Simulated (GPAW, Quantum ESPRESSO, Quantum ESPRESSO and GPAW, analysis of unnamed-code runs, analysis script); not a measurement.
# Ge_Al in AlN (P6_3mc): one cell, two programs (Quantum ESPRESSO and GPAW)

How far apart do two plane-wave programs put the levels and formation energies of Ge_Al in AlN (P6_3mc)? Both take a cell of 72 host atoms with 1 Al taken out and 1 Ge put in.

Program: Quantum ESPRESSO and GPAW. Level of theory: two programs on one cell. Results are calculated unless marked as measured.

## Step 1: Set-up

The cell holds 72 atoms: 35 Al, 36 N and 1 Ge. Its edges and angles: a = 9.345 Å, b = 9.345 Å, c = 9.978 Å, α = 90.0°, β = 90.0°, γ = 120.0°. It derives from AlN (space group P6_3mc). Nearest the centre at fractional (0.444, 0.556, 0.500): Ge34 at 0.00 Å, N11 at 1.89 Å, N43 at 1.89 Å, N35 at 1.89 Å, N40 at 1.90 Å, Al9 at 3.08 Å, Al13 at 3.08 Å, Al41 at 3.08 Å.

Coordinates:

```
CELL_PARAMETERS angstrom
9.34497 0.00000 0.00000
-4.67248 8.09298 0.00000
0.00000 0.00000 9.97783
ATOMIC_POSITIONS crystal
Al 0.22222 0.11111 0.24956
Al 0.11111 0.22222 0.49956
N 0.22222 0.11111 0.44044
N 0.11111 0.22222 0.19044
Al 0.22222 0.11111 0.74956
Al 0.11111 0.22222 0.99956
N 0.22222 0.11111 0.94044
N 0.11111 0.22222 0.69044
Al 0.22222 0.44444 0.24956
Al 0.11111 0.55556 0.49956
N 0.22222 0.44444 0.44044
N 0.11111 0.55556 0.19044
Al 0.22222 0.44444 0.74956
Al 0.11111 0.55556 0.99956
N 0.22222 0.44444 0.94044
N 0.11111 0.55556 0.69044
Al 0.22222 0.77778 0.24956
Al 0.11111 0.88889 0.49956
N 0.22222 0.77778 0.44044
N 0.11111 0.88889 0.19044
Al 0.22222 0.77778 0.74956
Al 0.11111 0.88889 0.99956
N 0.22222 0.77778 0.94044
N 0.11111 0.88889 0.69044
Al 0.55556 0.11111 0.24956
Al 0.44444 0.22222 0.49956
N 0.55556 0.11111 0.44044
N 0.44444 0.22222 0.19044
Al 0.55556 0.11111 0.74956
Al 0.44444 0.22222 0.99956
N 0.55556 0.11111 0.94044
N 0.44444 0.22222 0.69044
Al 0.55556 0.44444 0.24956
Ge 0.44444 0.55556 0.49956
N 0.55556 0.44444 0.44044
N 0.44444 0.55556 0.19044
Al 0.55556 0.44444 0.74956
Al 0.44444 0.55556 0.99956
N 0.55556 0.44444 0.94044
N 0.44444 0.55556 0.69044
Al 0.55556 0.77778 0.24956
Al 0.44444 0.88889 0.49956
N 0.55556 0.77778 0.44044
N 0.44444 0.88889 0.19044
Al 0.55556 0.77778 0.74956
Al 0.44444 0.88889 0.99956
N 0.55556 0.77778 0.94044
N 0.44444 0.88889 0.69044
Al 0.88889 0.11111 0.24956
Al 0.77778 0.22222 0.49956
N 0.88889 0.11111 0.44044
N 0.77778 0.22222 0.19044
Al 0.88889 0.11111 0.74956
Al 0.77778 0.22222 0.99956
N 0.88889 0.11111 0.94044
N 0.77778 0.22222 0.69044
Al 0.88889 0.44444 0.24956
Al 0.77778 0.55556 0.49956
N 0.88889 0.44444 0.44044
N 0.77778 0.55556 0.19044
Al 0.88889 0.44444 0.74956
Al 0.77778 0.55556 0.99956
N 0.88889 0.44444 0.94044
N 0.77778 0.55556 0.69044
Al 0.88889 0.77778 0.24956
Al 0.77778 0.88889 0.49956
N 0.88889 0.77778 0.44044
N 0.77778 0.88889 0.19044
Al 0.88889 0.77778 0.74956
Al 0.77778 0.88889 0.99956
N 0.88889 0.77778 0.94044
N 0.77778 0.88889 0.69044
```

The host's dielectric constants go in as inputs: (4.51, 4.51, 4.73) along x, y and z for the electrons alone, (8.19, 8.19, 9.69) along x, y and z with the ions, from a response run on this crystal (DFPT, PBEsol, ph.x of Quantum ESPRESSO) at that run's own cell.

The cell's shortest repeat is 9.3 Å.

## Step 2: Quantum ESPRESSO: the charge states

Each charge needs its own total energy at its own relaxed structure. The first state starts from small random displacements of the atoms near the defect, and the others from the structure of a charge already relaxed. A uniform background keeps charged cells neutral.

Method: Quantum ESPRESSO plane-wave DFT, PBEsol, GBRV 1.5 PBEsol potentials. One state in full; the table below says how the others differ.

Input file pw.in:

```
&CONTROL
  calculation = 'relax'
  prefix = 'pwscf'
  outdir = './tmp'
  pseudo_dir = './pseudo'
  tprnfor = .true.
  disk_io = 'low'
  nstep = 70
  forc_conv_thr = 0.00097
  etot_conv_thr = 0.0001
/
&SYSTEM
  ibrav = 0
  nat = 72
  ntyp = 3
  ecutwfc = 40
  ecutrho = 324
  nbnd = 153
  occupations = 'fixed'
  tot_charge = 1
  nosym = .true.
/
&ELECTRONS
  conv_thr = 7d-08
  electron_maxstep = 100
  mixing_beta = 0.5
/
&IONS
  ion_dynamics = 'bfgs'
/
ATOMIC_SPECIES
Al    26.9815 al_pbesol_v1.uspp.F.UPF
N     14.0070 n_pbesol_v1.2.uspp.F.UPF
Ge    72.6300 ge_pbesol_v1.4.uspp.F.UPF
CELL_PARAMETERS angstrom
   9.3449669907   -0.0000000009    0.0000000000
  -4.6724836458    8.0929788935    0.0000000000
   0.0000000000    0.0000000000    9.9778323650
ATOMIC_POSITIONS crystal
Al     0.2222222234    0.1111111100    0.2495607639
Al     0.1070229765    0.2162025659    0.5000630502
[... 6 atom lines left out ...]
Al     0.2183327059    0.4384132943    0.2502757088
[... 1 atom line left out ...]
N      0.2262472483    0.4431637075    0.4426617898
[... 1 atom line left out ...]
Al     0.2176820312    0.4445646094    0.7470036959
[... 12 atom lines left out ...]
Al     0.4497689081    0.2272389574    0.4982967558
[... 7 atom lines left out ...]
Ge     0.4489265809    0.5600133131    0.5023147814
N      0.5499119382    0.4395211955    0.4409720979
N      0.4410439568    0.5498124613    0.1922188314
Al     0.5610074155    0.4486422348    0.7514730974
[... 2 atom lines left out ...]
N      0.4477290743    0.5590309676    0.6865577399
Al     0.5515219811    0.7743007336    0.2460199580
[... 1 atom line left out ...]
N      0.5600225678    0.7820050355    0.4375242706
[... 1 atom line left out ...]
Al     0.5571256563    0.7735954759    0.7482022210
[... 26 atom lines left out ...]
N      0.7777777767    0.8888888900    0.6904392361
K_POINTS crystal
1
0.25 0.25 0.25 1.0
```

Input file pp_potential.in:

```
&INPUTPP
  prefix = 'pwscf'
  outdir = './tmp'
  filplot = 'potential.dat'
  plot_num = 11
/
&PLOT
  nfile = 1
  filepp(1) = 'potential.dat'
  iflag = 3
  output_format = 6
  fileout = 'potential.cube'
/
```

Launch:

```sh
> OMP_NUM_THREADS=1 mpirun -n 4 pw.x -in pw.in > pw.out
> OMP_NUM_THREADS=1 mpirun -n 4 pp.x -in pp_potential.in > pp_potential.out
```

What it wrote:

```text
[shortened: banners, details of potentials and solvers, and blank lines are left out]
     one sub-group per band group will be used
     scalapack distributed-memory algorithm (size of sub-group:  2*  2 procs)
     bravais-lattice index     =            0
     lattice parameter (alat)  =      17.6594  a.u.
     unit-cell volume          =    5092.3587 (a.u.)^3
     number of atoms/cell      =           72
     number of atomic types    =            3
     number of electrons       =       298.00
     number of Kohn-Sham states=          153
     kinetic-energy cutoff     =      40.0000  Ry
     charge density cutoff     =     324.0000  Ry
     scf convergence threshold =      7.0E-08
     mixing beta               =       0.5000
     number of iterations used =            8  plain     mixing
     energy convergence thresh.=      1.0E-04
     force convergence thresh. =      9.7E-04
     Exchange-correlation= SLA  PW   PSX  PSC
                           (   1   4  10   8   0   0   0)
[...]
total energy              =   -1178.07123846 Ry
     estimated scf accuracy    <          5.4E-09 Ry
     iteration #  6     ecut=    40.00 Ry     beta= 0.50
[...]
k = 0.2500 0.4330 0.2341 ( 21770 PWs)   bands (ev):
   -16.6341 -16.6317 -16.6306 -16.5282 -16.5250  -8.3287  -7.6260  -7.4166
[...]
highest occupied, lowest unoccupied level (ev):     6.8806   11.8766
!    total energy              =   -1178.07123846 Ry
     estimated scf accuracy    <          3.8E-10 Ry
[...]
convergence has been achieved in   6 iterations
     Forces acting on atoms (cartesian axes, Ry/au):
     atom    1 type  1   force =     0.00014496    0.00026597   -0.00001087
[...]
Total force =     0.003495     Total SCF correction =     0.000029
[...]
bfgs converged in   9 scf cycles and   8 bfgs steps
[...]
End of BFGS Geometry Optimization
     Final energy             =   -1178.0712384595 Ry
[...]
ATOMIC_POSITIONS (crystal)
Al               0.2220513948        0.1106126843        0.2491598837
[...]
JOB DONE.
```

It took 8 min on 4 MPI ranks of Arm Neoverse V1, shared host; peak memory 2.1 GiB.

The runs, on 4 MPI ranks of Arm Neoverse V1, shared host:

| charge | moment held (μB) | k-points | occupations | outcome | force calls | largest force component (eV/Å) | time |
| --- | --- | --- | --- | --- | --- | --- | --- |
| +1 | no spin | one point at (¼, ¼, ¼) | fixed | converged | 9 | 0.022 | 8 min |
| 0 | 1 | one point at (¼, ¼, ¼) | fixed | converged | 15 | 0.019 | 28 min |

## Step 3: GPAW: the charge states

Each charge needs its own total energy at its own relaxed structure. GPAW starts from the structures that Quantum ESPRESSO relaxed in the same cell. A uniform background keeps charged cells neutral.

Method: GPAW plane-wave PAW DFT, PBEsol. One state in full; the table below says how the others differ.

Input file run.py:

```python
import numpy as np
from ase.io import read, write
from ase.parallel import parprint, world
from gpaw import GPAW, PW
from gpaw import setup_paths
from ase.optimize import BFGS

setup_paths.insert(0, '.')
atoms = read('POSCAR')
calc = GPAW(mode=PW(550),
            xc='PBEsol',
            kpts=[[0.25, 0.25, 0.25]],
            charge=1,
            occupations={'name': 'fermi-dirac', 'width': 0.001},
            nbands=152,
            convergence={'density': 1e-05, 'forces': 0.001},
            maxiter=150,
            symmetry='off',
            txt='gpaw.txt')
atoms.calc = calc
opt = BFGS(atoms, trajectory='relax.traj', logfile='-')
done = opt.run(fmax=0.025, steps=80)
parprint('Converged:', done)
energy = atoms.get_potential_energy()
forces = atoms.get_forces()
parprint(f'Energy: {energy:.6f} eV, largest force {np.linalg.norm(forces, axis=1).max():.4f} eV/A')
calc.write('gs.gpw')
write('final.xyz', atoms)
for s in range(calc.get_number_of_spins()):
    parprint('Levels (eV), spin', s, calc.get_eigenvalues(kpt=0, spin=s)[-16:].round(3))
field = calc.get_electrostatic_potential()
if world.rank == 0:
    np.save('potential.npy', field)
field = calc.get_pseudo_density()
if world.rank == 0:
    np.save('density.npy', field)
```

Input file POSCAR:

```
Al N  Al N  Al N  Al N  Al N  Al N  Al N  Al N  Al Ge N  Al N  Al N  Al N  Al N  Al N  Al N  Al N  Al N  Al N 
 1.0000000000000000
     9.3449669903622752   -0.0000000007526565    0.0000000000000000
    -4.6724836453524281    8.0929788937138198    0.0000000000000000
    -0.0000000000000000   -0.0000000000000000    9.9778323648025804
 Al  N   Al  N   Al  N   Al  N   Al  N   Al  N   Al  N   Al  N   Al  Ge  N   Al  N   Al  N   Al  N   Al  N   Al  N   Al  N   Al  N   Al  N   Al  N  
   2   2   2   2   2   2   2   2   2   2   2   2   2   2   2   2   1   1   2   2   2   2   2   2   2   2   2   2   2   2   2   2   2   2   2   2   2
Direct
  0.2220513948036508  0.1106126842597891  0.2491598836625024
  0.1097871523368500  0.2192636283377418  0.5005394696429316
[... 6 atom lines left out ...]
  0.2217725374353295  0.4438363299677113  0.2463022831843041
[... 1 atom line left out ...]
  0.2241926162180615  0.4456460265245017  0.4404331641743174
[... 1 atom line left out ...]
  0.2190516414847102  0.4428474184936451  0.7511520658597016
[... 19 atom lines left out ...]
  0.5557327497077226  0.4442524310116562  0.2462461359051100
  0.4444015337468065  0.5558276720529884  0.5002170676853317
  0.5544348752750515  0.4461024289062747  0.4404213396691322
  0.4444248774721996  0.5551329080629799  0.1907886198048064
  0.5574512951781188  0.4430707654450068  0.7512863024032815
[... 2 atom lines left out ...]
  0.4448453010185828  0.5557087206585937  0.6890239723551055
  0.5555410530601587  0.7778869660804620  0.2462375626479321
[... 1 atom line left out ...]
  0.5544951692206870  0.7759896173389752  0.4403412689967702
[... 1 atom line left out ...]
  0.5573355721985025  0.7812672224759856  0.7512924111721231
[... 26 atom lines left out ...]
  0.7779274697921773  0.8887593109509790  0.6901943111648160
```

Launch:

```sh
> gpaw-setup -f PBEsol Al Ge N
> OMP_NUM_THREADS=1 mpirun -n 4 gpaw python run.py > stdout
```

What it wrote:

```text
[shortened: banners, details of potentials and solvers, and blank lines are left out]
Input parameters:
  mode=PW(ecut=550.0),
  charge=1,
  convergence={'density': 1e-05, 'forces': 0.001},
  kpts=KPoints(kpts=array([[0.25, 0.25, 0.25]])),
  maxiter=150,
  nbands=152,
  occupations=Occupations(name='fermi-dirac', width=0.001),
  symmetry=Symmetry(point_group=False, time_reversal=False),
  xc=XC(name='PBEsol')
Atoms  # Å, Bohr magnetons
|    | symbol |         x |        y |        z |    initial magnetic moments |
|  0 |     Al |  1.558227 | 0.895186 | 2.486076 | ( 0.0000,  0.0000,  0.0000) |
[...]
Unit cell  # Å
| periodic |         x |         y |        z |  lengths |     angles |
|      yes |  9.344967 | -0.000000 | 0.000000 | 9.344967 |  90.000000 |
|      yes | -4.672484 |  8.092979 | 0.000000 | 9.344967 |  90.000000 |
|      yes | -0.000000 | -0.000000 | 9.977832 | 9.977832 | 120.000001 |
Number of symmetries: 1
[...]
Fermi level: 6.862
[...]
| band index |      eig [eV] | occ [0-2] |
|          0 |        -9.361 |     2.000 |
[...]
Gap: 4.989 eV
[...]
Forces  # eV/Ang
|        x |        y |        z |
|  0.00375 |  0.00816 | -0.00244 |  # Al   0
[...]
SCF iterations
|iter     | |      energy | eigst |  dens |force |
[...]
Converged in 8 steps
[...]
Energy contributions relative to reference atoms: (reference = -340845.153608)
Energy contributions:
  Kinetic:         531.273477
  Coulomb:        -462.179669
  Zero:             -1.804744
  External:          0.000000
  Xc:             -625.586518
  Entropy:          -0.000000
[...]
Free energy:    -558.297455
  Extrapolated:   -558.297455
[...]
Fermi level: 6.862
[...]
| band index |      eig [eV] | occ [0-2] |
|          0 |        -9.359 |     2.000 |
[...]
Gap: 4.964 eV
[...]
Forces  # eV/Ang
|        x |        y |        z |
| -0.00049 |  0.00324 | -0.00025 |  # Al   0
[key lines of the parts left out:]
dipole moment: (1.930759, 4.432494, 155.056842)  # |e|*Ang
```

The runs, on 4 MPI ranks of Arm Neoverse V1, shared host:

| charge | moment held (μB) | k-points | occupations | outcome | force calls | largest force component (eV/Å) |
| --- | --- | --- | --- | --- | --- | --- |
| +1 | no spin | one point at (¼, ¼, ¼) | 0.001 eV wide | converged | 3 | 0.016 |
| 0 | 1 | one point at (¼, ¼, ¼) | 0.001 eV wide | converged | 3 | 0.018 |

## Step 4: Corrections

A charged cell interacts with its periodic copies and the background. The energy of a point charge, screened by the host's static dielectric constant, removes the leading part. The potential at far atoms (Gaussian weight of 0.7 Å), less the host's and less the model's, gives a shift, which enters times the charge. Each program has its own host run, band edges and elemental references.

Quantum ESPRESSO, by state, in eV:

| charge | moment (μB) | energy over the host, electrons at the valence top | point-charge term | shift at far sites | its spread | correction |
| --- | --- | --- | --- | --- | --- | --- |
| +1 | 0 | -2809.60 | 0.261 | 0.100 | 0.023 | 0.360 |
| 0 | 1 | -2805.09 | 0.000 | 0.107 | 0.027 | 0.000 |

GPAW, by state, in eV:

| charge | moment (μB) | energy over the host, electrons at the valence top | point-charge term | shift at far sites | its spread | correction |
| --- | --- | --- | --- | --- | --- | --- |
| +1 | 0 | -0.503 | 0.261 | 0.043 | 0.024 | 0.304 |
| 0 | 1 | 3.925 | 0.000 | 0.048 | 0.028 | 0.000 |

## Step 5: Side by side

Gap and levels in eV, each from its own valence top; in brackets without the correction:

| program | gap | (+1/0) |
| --- | --- | --- |
| Quantum ESPRESSO | 4.075 | 4.153 (4.513) |
| GPAW | 4.046 | 4.125 (4.428) |

Formation energies in eV, Fermi level at the valence top, the exchanged atoms taken from or given to their elements:

| charge | Quantum ESPRESSO | GPAW | difference |
| --- | --- | --- | --- |
| +1 | 0.678 | 0.626 | -0.052 |
| 0 | 4.831 | 4.751 | -0.080 |

## Step 6: Summary of results

```json
{
  "difference in the gap": "0.029 eV",
  "largest difference in a level": "0.028 eV",
  "largest difference in a formation energy": "0.080 eV"
}
```

What this shows: The corrected levels differ by at most 0.028 eV, the gaps by 0.029 eV and the formation energies by 0.080 eV. Quantum ESPRESSO gives no stable level inside the gap between charges 0 and +1 (the lowest state changes at (+1/0) 4.15 eV), in a gap of 4.08 eV. GPAW gives no stable level inside the gap between charges 0 and +1 (the lowest state changes at (+1/0) 4.12 eV), in a gap of 4.05 eV. From the first structures the second relaxations gained at most 0.001 eV. Uncorrected, the levels differ by up to 0.09 eV, since the programs set the zero of the potential differently; the shift at far sites takes that out. The remarks that follow take the numbers of Quantum ESPRESSO. Of the steps between neighbouring charges, (+1/0) (4.15 eV) lies outside the gap. Where such a step puts a carrier into a host band, it costs more at these k-points than at the band edge (no band-filling term is applied), and its value means little; where the carrier stays bound, the too small gap or a large relaxation puts the step outside. At this k-point the host supercell misses the unit cell's energy on a dense mesh by 0.016 eV an atom, so the levels may move on a mesh. Under N-rich conditions the lowest formation energy of the charges run is negative for Fermi levels from 0.00 to 2.30 eV. The foreign element is taken from its own standard phase; compounds that it forms with the host's elements would lower its chemical potential, for oxides and fluorides by several eV, and raise these energies as much. Where the chemical potentials rest on the N2 molecule, as in the limit rich in that element, it is taken at 0 K, with no correction of the binding and no zero-point energy. Core time for the states listed: 2.4 h with Quantum ESPRESSO, the first from displaced ideal sites and the others chained to it, on shared hosts. Agreement tests the programs, not the model: both share the functional, the cell, the sampling and the correction. What this leaves open: one k-point off the zone centre stands for the whole zone; PBEsol makes the gap too small and tends to spread out bound carriers.

[Logs are printed without paths, hosts, clocks, repeated set-up lines and the standing remarks that a program may print on its own settings, such as how far it seeks lower states.]

[Hosts, paths, dates, database ids (printed as entryN), source tags and the programs' standing remarks are cut or masked in the printed files.]

[Where a table of states has a column of steps, it counts the stored structures, which are thinned; the runs took as many ionic steps or more.]

[For some hosts the program warned that the k-mesh of the response run may be too coarse for force constants and the static dielectric constant; such warnings are not shown here.]

[This study's Quantum ESPRESSO runs used version 7.5.]
